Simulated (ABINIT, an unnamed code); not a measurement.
**HgO (P3_221): G0W0 on several meshes in ABINIT**

Wanted: mesh dependence and cost of G0W0 for HgO (P3_221).

Calculated with ABINIT 10.8.3; PBEsol and many-body steps on it, plane waves.

### 1. Starting point

Symmetry: P3_221, No. 154, trigonal system. The conventional cell has a = 3.747 Å, b = 3.747 Å, c = 8.899 Å, α = 90.00°, β = 90.00°, γ = 120.00°. Hg has 2 O at 2.07 Å nearest. Nearest to O lie 2 Hg at 2.07 Å. Farther neighbours and most contacts between anions are not listed.

As a file:

```cif
data_structure
_symmetry_space_group_name_H-M 'P3_221'
_symmetry_Int_Tables_number 154
_cell_length_a 3.7473
_cell_length_b 3.7473
_cell_length_c 8.8990
_cell_angle_alpha 90.000
_cell_angle_beta 90.000
_cell_angle_gamma 120.000
_cell_volume 108.22
loop_
_atom_site_label
_atom_site_type_symbol
_atom_site_symmetry_multiplicity
_atom_site_Wyckoff_symbol
_atom_site_fract_x
_atom_site_fract_y
_atom_site_fract_z
_atom_site_occupancy
Hg1 Hg 3 a 0.76533 0.76533 0.00000 1
O1 O 3 b 0.44492 0.44492 0.50000 1
```

The cell and positions are those that the Materials Project relaxed with its own functionals (PBE, PBE+U or r2SCAN), kept fixed. Spin-orbit coupling is left out unless a step names it.

### 2. Empty states on the mesh, 3×3×2 mesh, 398 bands

This step: ABINIT 10.8.3; DFT, PBEsol, plane waves, norm-conserving pseudopotentials.

The sums over transitions need many empty states on a uniform mesh; this step solves for them.

Contents of run.abi:

```
acell 3*1.0 Angstrom
rprim 
  3.747305833896 0.000000000026 0.000000000000
  -1.873652916970 3.245262047891 0.000000000000
  0.000000000000 0.000000000000 8.899035000000
ntypat 2
znucl 80 8
natom 6
typat 1 1 1 2 2 2
xred 
  0.765327000000 0.765327000000 -0.000000000000
  0.234673000000 0.000000000000 0.666666666667
  0.000000000000 0.234673000000 0.333333333333
  0.444925000000 0.444925000000 0.500000000000
  0.555075000000 0.000000000000 0.166666666667
  0.000000000000 0.555075000000 0.833333333333
pp_dirpath "pseudos"
pseudos "Hg.upf, O.upf"
ecut 36
ngkpt 3 3 2
nshiftk 1
shiftk 0 0 0
kptopt 1
chksymbreak 0
iscf -2
irdden 1
istwfk *1
nband 398
nbdbuf 36
tolwfr 1e-09
nstep 60
prtvol 0
indata_prefix "in"
outdata_prefix "out"
tmpdata_prefix "tmp"
```

Launch:

```bash
OMP_NUM_THREADS=1 mpirun -n 6 abinit run.abi > log
```

Numbers of over 12 decimals in the logs are rounded to 6 here.

What it wrote:

```text
.Version 10.8.3 of ABINIT. v10.8.2 released Aug 2026.

 Symmetries : space group P3_2 2 1 (#154); Bravais hP (primitive hexag.)
[... echo of the input left out ...]
== DATASET  1 ==================================================================
-   mpi_nproc: 6, omp_nthreads: 1 (-1 if OMP is not activated)

--- !DatasetInfo
iteration_state: {dtset: 1, }
dimensions: {natom: 6, nkpt: 6, mband: 398, nsppol: 1, nspinor: 1, nspden: 1, mpw: 7581, }
cutoff_energies: {ecut:  36.0, pawecutdg:  -1.0, }
[...]
4.42570    4.43723    4.44461    4.44461    4.45514    4.45514    4.48572    4.48576
   4.48722    4.48832    4.51289    4.51317    4.52581    4.52885    4.52983    4.53283
   4.53801    4.53851    4.56760    4.57571    4.58204    4.58852
 prteigrs : prtvol=0 or 1, do not print more k-points.

== END DATASET(S) ==============================================================
================================================================================

 -outvars: echo values of variables after computation  --------
            nband         398
             nkpt           6
          spgroup         154
 [... the other variables as echoed above ...]

 Calculation completed.
```

Wall time 5.4 min (6 MPI ranks of AMD EPYC 7R43, shared host); peak memory 0.83 GiB; 32 min of CPU time.

Numbers from this step:

```yaml
gap: 1.315 eV
k_of_the_valence_top: 0, 0, 0.5
k_of_the_conduction_bottom: 0, 0, 0
least_direct_gap: 1.321 eV
k_points_computed: 6
lowest_point_of_the_top_converged_band_above_the_valence_top: 112.1841 eV
```

On this mesh the gap is 1.315 eV.

The density comes from a self-consistent run that is not shown.

### 3. Screening, 3×3×2 mesh, 170 bands, screening to 141.5 eV

The RPA dielectric matrix is built and inverted for each q.

This step: RPA screening on PBEsol, plane waves, norm-conserving pseudopotentials.

run.abi, as its differences from that of step 2:

```diff
@@ -24,10 +24,11 @@
 chksymbreak 0
-iscf -2
-irdden 1
 istwfk *1
-nband 398
-nbdbuf 36
-tolwfr 1e-09
-nstep 60
-prtvol 0
+occopt 1
+irdwfk 1
+optdriver 3
+nband 170
+ecuteps 5.2
+inclvkb 2
+awtr 1
+symchi 1
 indata_prefix "in"
```

Launch:

```bash
OMP_NUM_THREADS=1 mpirun -n 8 abinit run.abi > log
```

What it wrote:

```text
.Version 10.8.3 of ABINIT. v10.8.2 released Aug 2026.

 Symmetries : space group P3_2 2 1 (#154); Bravais hP (primitive hexag.)
[... echo of the input left out ...]
== DATASET  1 ==================================================================
-   mpi_nproc: 8, omp_nthreads: 1 (-1 if OMP is not activated)

--- !DatasetInfo
iteration_state: {dtset: 1, }
dimensions: {natom: 6, nkpt: 6, mband: 170, nsppol: 1, nspinor: 1, nspden: 1, mpw: 7581, }
cutoff_energies: {ecut:  36.0, pawecutdg:  -1.0, }
electrons: {nelect:   7.80000000E+01, charge:   0.00000000E+00, occopt:   1.00000000E+00, tsmear:   1.00000000E-02, }

 SCREENING: Calculation of the susceptibility and dielectric matrices

 Based on a program developped by R.W. Godby, V. Olevano, G. Onida, and L. Reining.
 Incorporated in ABINIT by V. Olevano, G.-M. Rignanese, and M. Torrent.
.Using double precision arithmetic ; gwpc =  8

[... cell and pseudopotentials left out ...]
--------------------------------------------------------------------------------

 ==== K-mesh for the wavefunctions ====
 Number of points in the irreducible wedge :     6
[... list of points left out ...]
 Together with  6 symmetry operations and time-reversal symmetry
 yields    18 points in the full Brillouin Zone.

 ==== Q-mesh for the screening function ====
 Number of points in the irreducible wedge :     6
[... list of points left out ...]
 Together with  6 symmetry operations and time-reversal symmetry
 yields    18 points in the full Brillouin Zone.

 setmesh: FFT mesh size selected  =    25x   25x   72
          total number of points  =        45000

 vcoul_init : cutoff-mode = AUXILIARY_FUNCTION
 q-points for optical limit:   1
     1)      0.000010    0.000020    0.000030

- screening: taking advantage of time-reversal symmetry
- Maximum band index for partially occupied states nbvw = 39
- Remaining bands to be divided among processors   nbcw = 131
- Number of bands treated by each node ~16

 Number of electrons calculated from density =   78.0000; Expected =   78.0000
 average of density, n =  0.106804
 r_s =    1.3075
 omega_plasma =   31.5245 [eV]

 calculating chi0 at frequencies [eV] :
  1    0.000000E+00    0.000000E+00
  2    0.000000E+00    3.152453E+01

--------------------------------------------------------------------------------
  q-point number  1        q = ( 0.000000, 0.000000, 0.000000) [r.l.u.]
--------------------------------------------------------------------------------
[... chi0 elements left out ...]
 For q-point:  0.000010 0.000020 0.000030
  dielectric constant =   5.2130
  dielectric constant without local fields =   6.2951

  Average fulfillment of the sum rule on Im[epsilon] for q-point    1 :     65.98  [%]
[... wings left out ...]
  q-point number  2        q = ( 0.333333, 0.000000, 0.000000) [r.l.u.]
--------------------------------------------------------------------------------
[... chi0 elements left out ...]
  Average fulfillment of the sum rule on Im[epsilon] for q-point    2 :     67.03  [%]

 [... 4 further q-points ...]
```

It took 85 s on 8 MPI ranks; peak memory 3.1 GiB; 11 min of CPU time.

This step gave:

```
ε∞ with local fields, on this mesh, along the program's q direction : 5.213
the same without local fields                                       : 6.295
plasma frequency                                                    : 31.52 eV
plane waves in the screening matrix                                 : 425
```

Local fields lower ε∞ by 17 %. On a Γ-centred mesh this coarse the value itself is usually too large, while a short band sum pulls it down.

### 4. 3×3×2

The self-energy is evaluated for the states that the input lists, and the levels follow from it, in one-shot runs by the linearised quasiparticle equation.

This step: G0W0 on PBEsol, plane waves, norm-conserving pseudopotentials.

run.abi, as its differences from that of step 3:

```diff
@@ -27,8 +27,17 @@
 irdwfk 1
-optdriver 3
+optdriver 4
 nband 170
+gwcalctyp 0
+ecutsigx 36
+symsigma 1
+nkptgw 2
+kptgw 
+  0.0000000000 0.0000000000 0.5000000000
+  0.0000000000 0.0000000000 0.0000000000
+bdgw 
+  38 41
+  38 42
 ecuteps 5.2
-inclvkb 2
-awtr 1
-symchi 1
+irdscr 1
+ppmodel 1
 indata_prefix "in"
```

What it wrote:

```text
.Version 10.8.3 of ABINIT. v10.8.2 released Aug 2026.

 Symmetries : space group P3_2 2 1 (#154); Bravais hP (primitive hexag.)
[... echo of the input left out ...]
== DATASET  1 ==================================================================
-   mpi_nproc: 8, omp_nthreads: 1 (-1 if OMP is not activated)

--- !DatasetInfo
iteration_state: {dtset: 1, }
dimensions: {natom: 6, nkpt: 6, mband: 170, nsppol: 1, nspinor: 1, nspden: 1, mpw: 7581, }
cutoff_energies: {ecut:  36.0, pawecutdg:  -1.0, }
electrons: {nelect:   7.80000000E+01, charge:   0.00000000E+00, occopt:   1.00000000E+00, tsmear:   1.00000000E-02, }

 SIGMA: Calculation of the GW corrections

 Based on a program developped by R.W. Godby, V. Olevano, G. Onida, and L. Reining.
 Incorporated in ABINIT by V. Olevano, G.-M. Rignanese, and M. Torrent.
.Using double precision arithmetic ; gwpc =  8

[... cell and pseudopotentials left out ...]
--------------------------------------------------------------------------------

 ==== K-mesh for the wavefunctions ====
 Number of points in the irreducible wedge :     6
[... list of points left out ...]
 Together with  6 symmetry operations and time-reversal symmetry
 yields    18 points in the full Brillouin Zone.

 ==== Q-mesh for screening function ====
 Number of points in the irreducible wedge :     6
[... list of points left out ...]
 Together with  6 symmetry operations and time-reversal symmetry
 yields    18 points in the full Brillouin Zone.

 vcoul_init : cutoff-mode = AUXILIARY_FUNCTION
 q-points for optical limit:   1
     1)      0.000010    0.000020    0.000030
 setmesh: FFT mesh size selected  =    36x   36x   96
          total number of points  =       124416

 Number of electrons calculated from density =   78.0000; Expected =   78.0000
 average of density, n =  0.106804
 r_s =    1.3075
 omega_plasma =   31.5245 [eV]

 === KS Band Gaps ===
  >>>> For spin  1
   Minimum direct gap =   1.3208 [eV], located at k-point      :   0.0000  0.0000  0.0000
   Fundamental gap    =   1.3155 [eV], Top of valence bands at :   0.0000  0.0000  0.5000
                                       Bottom of conduction at :   0.0000  0.0000  0.0000
 SIGMA fundamental parameters:
 PLASMON POLE MODEL  1
 number of plane-waves for SigmaX                 7581
 number of plane-waves for SigmaC and W            425
 number of plane-waves for wavefunctions          7581
 number of bands                                   170
 number of independent spin polarizations            1
 number of spinorial components                      1
 number of k-points in IBZ                           6
 number of q-points in IBZ                           6
 number of symmetry operations                       6
 number of k-points in BZ                           18
 number of q-points in BZ                           18
 number of frequencies for dSigma/dE                 9
 frequency step for dSigma/dE [eV]                0.25
 number of omega for Sigma on real axis              0
 max omega for Sigma on real axis  [eV]           0.00
 zcut for avoiding poles [eV]                     0.10

 EPSILON^-1 parameters (SCR file):
 dimension of the eps^-1 matrix on file            425
 dimension of the eps^-1 matrix used               425
 number of plane-waves for wavefunctions          7581
 number of bands                                   170
 number of q-points in IBZ                           6
 number of frequencies                               2
 number of real frequencies                          1
 number of imag frequencies                          1

 matrix elements of self-energy operator (all in [eV])

 Perturbative Calculation

--- !SelfEnergy_ee
iteration_state: {dtset: 1, }
kpoint     : [   0.000,    0.000,    0.500, ]
spin       : 1
KS_gap     :    1.973
QP_gap     :    3.108
Delta_QP_KS:    1.135
data: !SigmaeeData |
     Band     E0 <VxcDFT>   SigX SigC(E0)      Z dSigC/dE  Sig(E)    E-E0       E
       38   4.492 -20.062 -24.867   4.977   0.769  -0.300 -19.930   0.132   4.624
       39   4.492 -20.062 -24.867   4.977   0.769  -0.300 -19.930   0.132   4.624
       40   6.464 -19.221 -16.081  -1.562   0.803  -0.245 -17.954   1.268   7.732
       41   6.464 -19.221 -16.081  -1.562   0.803  -0.245 -17.954   1.268   7.732

--- !SelfEnergy_ee
iteration_state: {dtset: 1, }
kpoint     : [   0.000,    0.000,    0.000, ]
spin       : 1
KS_gap     :    1.321
QP_gap     :    2.365
Delta_QP_KS:    1.044
data: !SigmaeeData |
     Band     E0 <VxcDFT>   SigX SigC(E0)      Z dSigC/dE  Sig(E)    E-E0       E
       38   4.486 -20.395 -25.203   5.008   0.769  -0.300 -20.241   0.154   4.641
       39   4.486 -20.395 -25.203   5.008   0.769  -0.300 -20.241   0.154   4.641
       40   5.807 -20.268 -18.069  -0.698   0.798  -0.253 -19.069   1.199   7.006
       41   7.910 -16.671 -12.563  -2.607   0.812  -0.231 -15.452   1.219   9.129
       42   7.910 -16.671 -12.563  -2.607   0.812  -0.231 -15.452   1.219   9.129

== END DATASET(S) ==============================================================
================================================================================

 -outvars: echo values of variables after computation  --------
           etotal      0.0000000000E+00
            nband         170
             nkpt           6
          spgroup         154
 [... the other variables as echoed above ...]

 Calculation completed.
```

Elapsed: 17 s, on 8 MPI ranks; peak memory 2.1 GiB.

Numbers from this step:

- G0W0 gap on the points computed: 2.365 eV
- starting gap on the mesh: 1.315 eV
- k of the valence top: 0, 0, 0
- k of the conduction bottom: 0, 0, 0
- Z at the valence top: 0.769
- Z at the conduction bottom: 0.798
- least direct G0W0 gap on the computed points: 2.365 eV

The gap on the mesh goes from 1.32 eV to 2.37 eV, a correction of +1.05 eV.

### 5. Empty states on the mesh, 3×3×1 mesh, 186 bands

This step: DFT, PBEsol, plane waves, norm-conserving pseudopotentials.

run.abi, as its differences from that of step 4:

```diff
@@ -19,3 +19,3 @@
 ecut 36
-ngkpt 3 3 2
+ngkpt 3 3 1
 nshiftk 1
@@ -24,20 +24,10 @@
 chksymbreak 0
+iscf -2
+irdden 1
 istwfk *1
-occopt 1
-irdwfk 1
-optdriver 4
-nband 170
-gwcalctyp 0
-ecutsigx 36
-symsigma 1
-nkptgw 2
-kptgw 
-  0.0000000000 0.0000000000 0.5000000000
-  0.0000000000 0.0000000000 0.0000000000
-bdgw 
-  38 41
-  38 42
-ecuteps 5.2
-irdscr 1
-ppmodel 1
+nband 186
+nbdbuf 16
+tolwfr 1e-09
+nstep 60
+prtvol 0
 indata_prefix "in"
```

Launch:

```bash
OMP_NUM_THREADS=2 mpirun -n 3 abinit run.abi > log
```

What it wrote:

```text
.Version 10.8.3 of ABINIT. v10.8.2 released Aug 2026.

 Symmetries : space group P3_2 2 1 (#154); Bravais hP (primitive hexag.)
[... echo of the input left out ...]
== DATASET  1 ==================================================================
-   mpi_nproc: 3, omp_nthreads: 2 (-1 if OMP is not activated)

--- !DatasetInfo
iteration_state: {dtset: 1, }
dimensions: {natom: 6, nkpt: 3, mband: 186, nsppol: 1, nspinor: 1, nspden: 1, mpw: 7581, }
cutoff_energies: {ecut:  36.0, pawecutdg:  -1.0, }
[...]
2.33361    2.35101    2.35102    2.35755    2.35755    2.37945    2.41924    2.42549
   2.42613    2.42613    2.44425    2.44425    2.45209    2.48931    2.48933    2.52976
   2.53044    2.56841
 prteigrs : prtvol=0 or 1, do not print more k-points.

== END DATASET(S) ==============================================================
================================================================================

 -outvars: echo values of variables after computation  --------
            nband         186
             nkpt           3
          spgroup         154
 [... the other variables as echoed above ...]

 Calculation completed.
```

It took 64 s on 3 MPI ranks; peak memory 0.38 GiB; 4.9 min of CPU time.

This step gave:

| Quantity | Value |
| --- | --- |
| gap | 1.321 eV |
| k of the valence top | 0, 0, 0 |
| k of the conduction bottom | 0, 0, 0 |
| least direct gap | 1.321 eV |
| k points computed | 3 |
| lowest point of the top converged band, above the valence top | 59.4879 eV |

On this mesh the gap is 1.321 eV.

### 6. Screening, 3×3×1 mesh, 170 bands, screening to 141.5 eV

This step: RPA screening on PBEsol, plane waves, norm-conserving pseudopotentials.

run.abi, as its differences from that of step 5:

```diff
@@ -24,10 +24,11 @@
 chksymbreak 0
-iscf -2
-irdden 1
 istwfk *1
-nband 186
-nbdbuf 16
-tolwfr 1e-09
-nstep 60
-prtvol 0
+occopt 1
+irdwfk 1
+optdriver 3
+nband 170
+ecuteps 5.2
+inclvkb 2
+awtr 1
+symchi 1
 indata_prefix "in"
```

Launch:

```bash
OMP_NUM_THREADS=1 mpirun -n 8 abinit run.abi > log
```

What it wrote:

```text
.Version 10.8.3 of ABINIT. v10.8.2 released Aug 2026.

 Symmetries : space group P3_2 2 1 (#154); Bravais hP (primitive hexag.)
[... echo of the input left out ...]
== DATASET  1 ==================================================================
-   mpi_nproc: 8, omp_nthreads: 1 (-1 if OMP is not activated)

--- !DatasetInfo
iteration_state: {dtset: 1, }
dimensions: {natom: 6, nkpt: 3, mband: 170, nsppol: 1, nspinor: 1, nspden: 1, mpw: 7581, }
cutoff_energies: {ecut:  36.0, pawecutdg:  -1.0, }
electrons: {nelect:   7.80000000E+01, charge:   0.00000000E+00, occopt:   1.00000000E+00, tsmear:   1.00000000E-02, }

 SCREENING: Calculation of the susceptibility and dielectric matrices

 Based on a program developped by R.W. Godby, V. Olevano, G. Onida, and L. Reining.
 Incorporated in ABINIT by V. Olevano, G.-M. Rignanese, and M. Torrent.
.Using double precision arithmetic ; gwpc =  8

[... cell and pseudopotentials left out ...]
--------------------------------------------------------------------------------

 ==== K-mesh for the wavefunctions ====
 Number of points in the irreducible wedge :     3
[... list of points left out ...]
 Together with  6 symmetry operations and time-reversal symmetry
 yields     9 points in the full Brillouin Zone.

 ==== Q-mesh for the screening function ====
 Number of points in the irreducible wedge :     3
[... list of points left out ...]
 Together with  6 symmetry operations and time-reversal symmetry
 yields     9 points in the full Brillouin Zone.

 setmesh: FFT mesh size selected  =    25x   25x   72
          total number of points  =        45000

 vcoul_init : cutoff-mode = AUXILIARY_FUNCTION
 q-points for optical limit:   1
     1)      0.000010    0.000020    0.000030

- screening: taking advantage of time-reversal symmetry
- Maximum band index for partially occupied states nbvw = 39
- Remaining bands to be divided among processors   nbcw = 131
- Number of bands treated by each node ~16

 Number of electrons calculated from density =   78.0000; Expected =   78.0000
 average of density, n =  0.106804
 r_s =    1.3075
 omega_plasma =   31.5245 [eV]

 calculating chi0 at frequencies [eV] :
  1    0.000000E+00    0.000000E+00
  2    0.000000E+00    3.152453E+01

--------------------------------------------------------------------------------
  q-point number  1        q = ( 0.000000, 0.000000, 0.000000) [r.l.u.]
--------------------------------------------------------------------------------
[... chi0 elements left out ...]
 For q-point:  0.000010 0.000020 0.000030
  dielectric constant =   5.0907
  dielectric constant without local fields =   6.1812

  Average fulfillment of the sum rule on Im[epsilon] for q-point    1 :     66.00  [%]
[... wings left out ...]
  q-point number  2        q = ( 0.333333, 0.000000, 0.000000) [r.l.u.]
--------------------------------------------------------------------------------
[... chi0 elements left out ...]
  Average fulfillment of the sum rule on Im[epsilon] for q-point    2 :     67.05  [%]

 [... 1 further q-points ...]
```

The job ended after 32 s (8 MPI ranks; peak memory 2.1 GiB).

This step gave:

| Item | Value |
| --- | --- |
| ε∞ with local fields, on this mesh, along the program's q direction | 5.091 |
| the same without local fields | 6.181 |
| plasma frequency | 31.52 eV |
| plane waves in the screening matrix | 425 |

(Part 1 of 2 ends here.)

[Paths, hosts, dates, memory and timing lines, banners, echoed tables and standing remarks are left out of the program output.]

[Logs are printed without paths, hosts, clocks, repeated set-up lines and the standing remarks that a program may print on its own settings, such as how far it seeks lower states.]

[Runs of the session that timed out or met a known fault of the program may be left out.]

[Hosts, paths, dates, database ids (printed as entryN), source tags and the programs' standing remarks are cut or masked in the printed files.]

[G0W0 gaps are taken among the corrected bands and points alone; a level outside them can change the order at an edge.]

[Where the unnamed code stands beside ABINIT at settings called matched, ABINIT's density can come from a denser mesh and the files from another edition; pairs whose starting gaps differed by over 0.03 eV were left out, so agreement reads better than it is.]
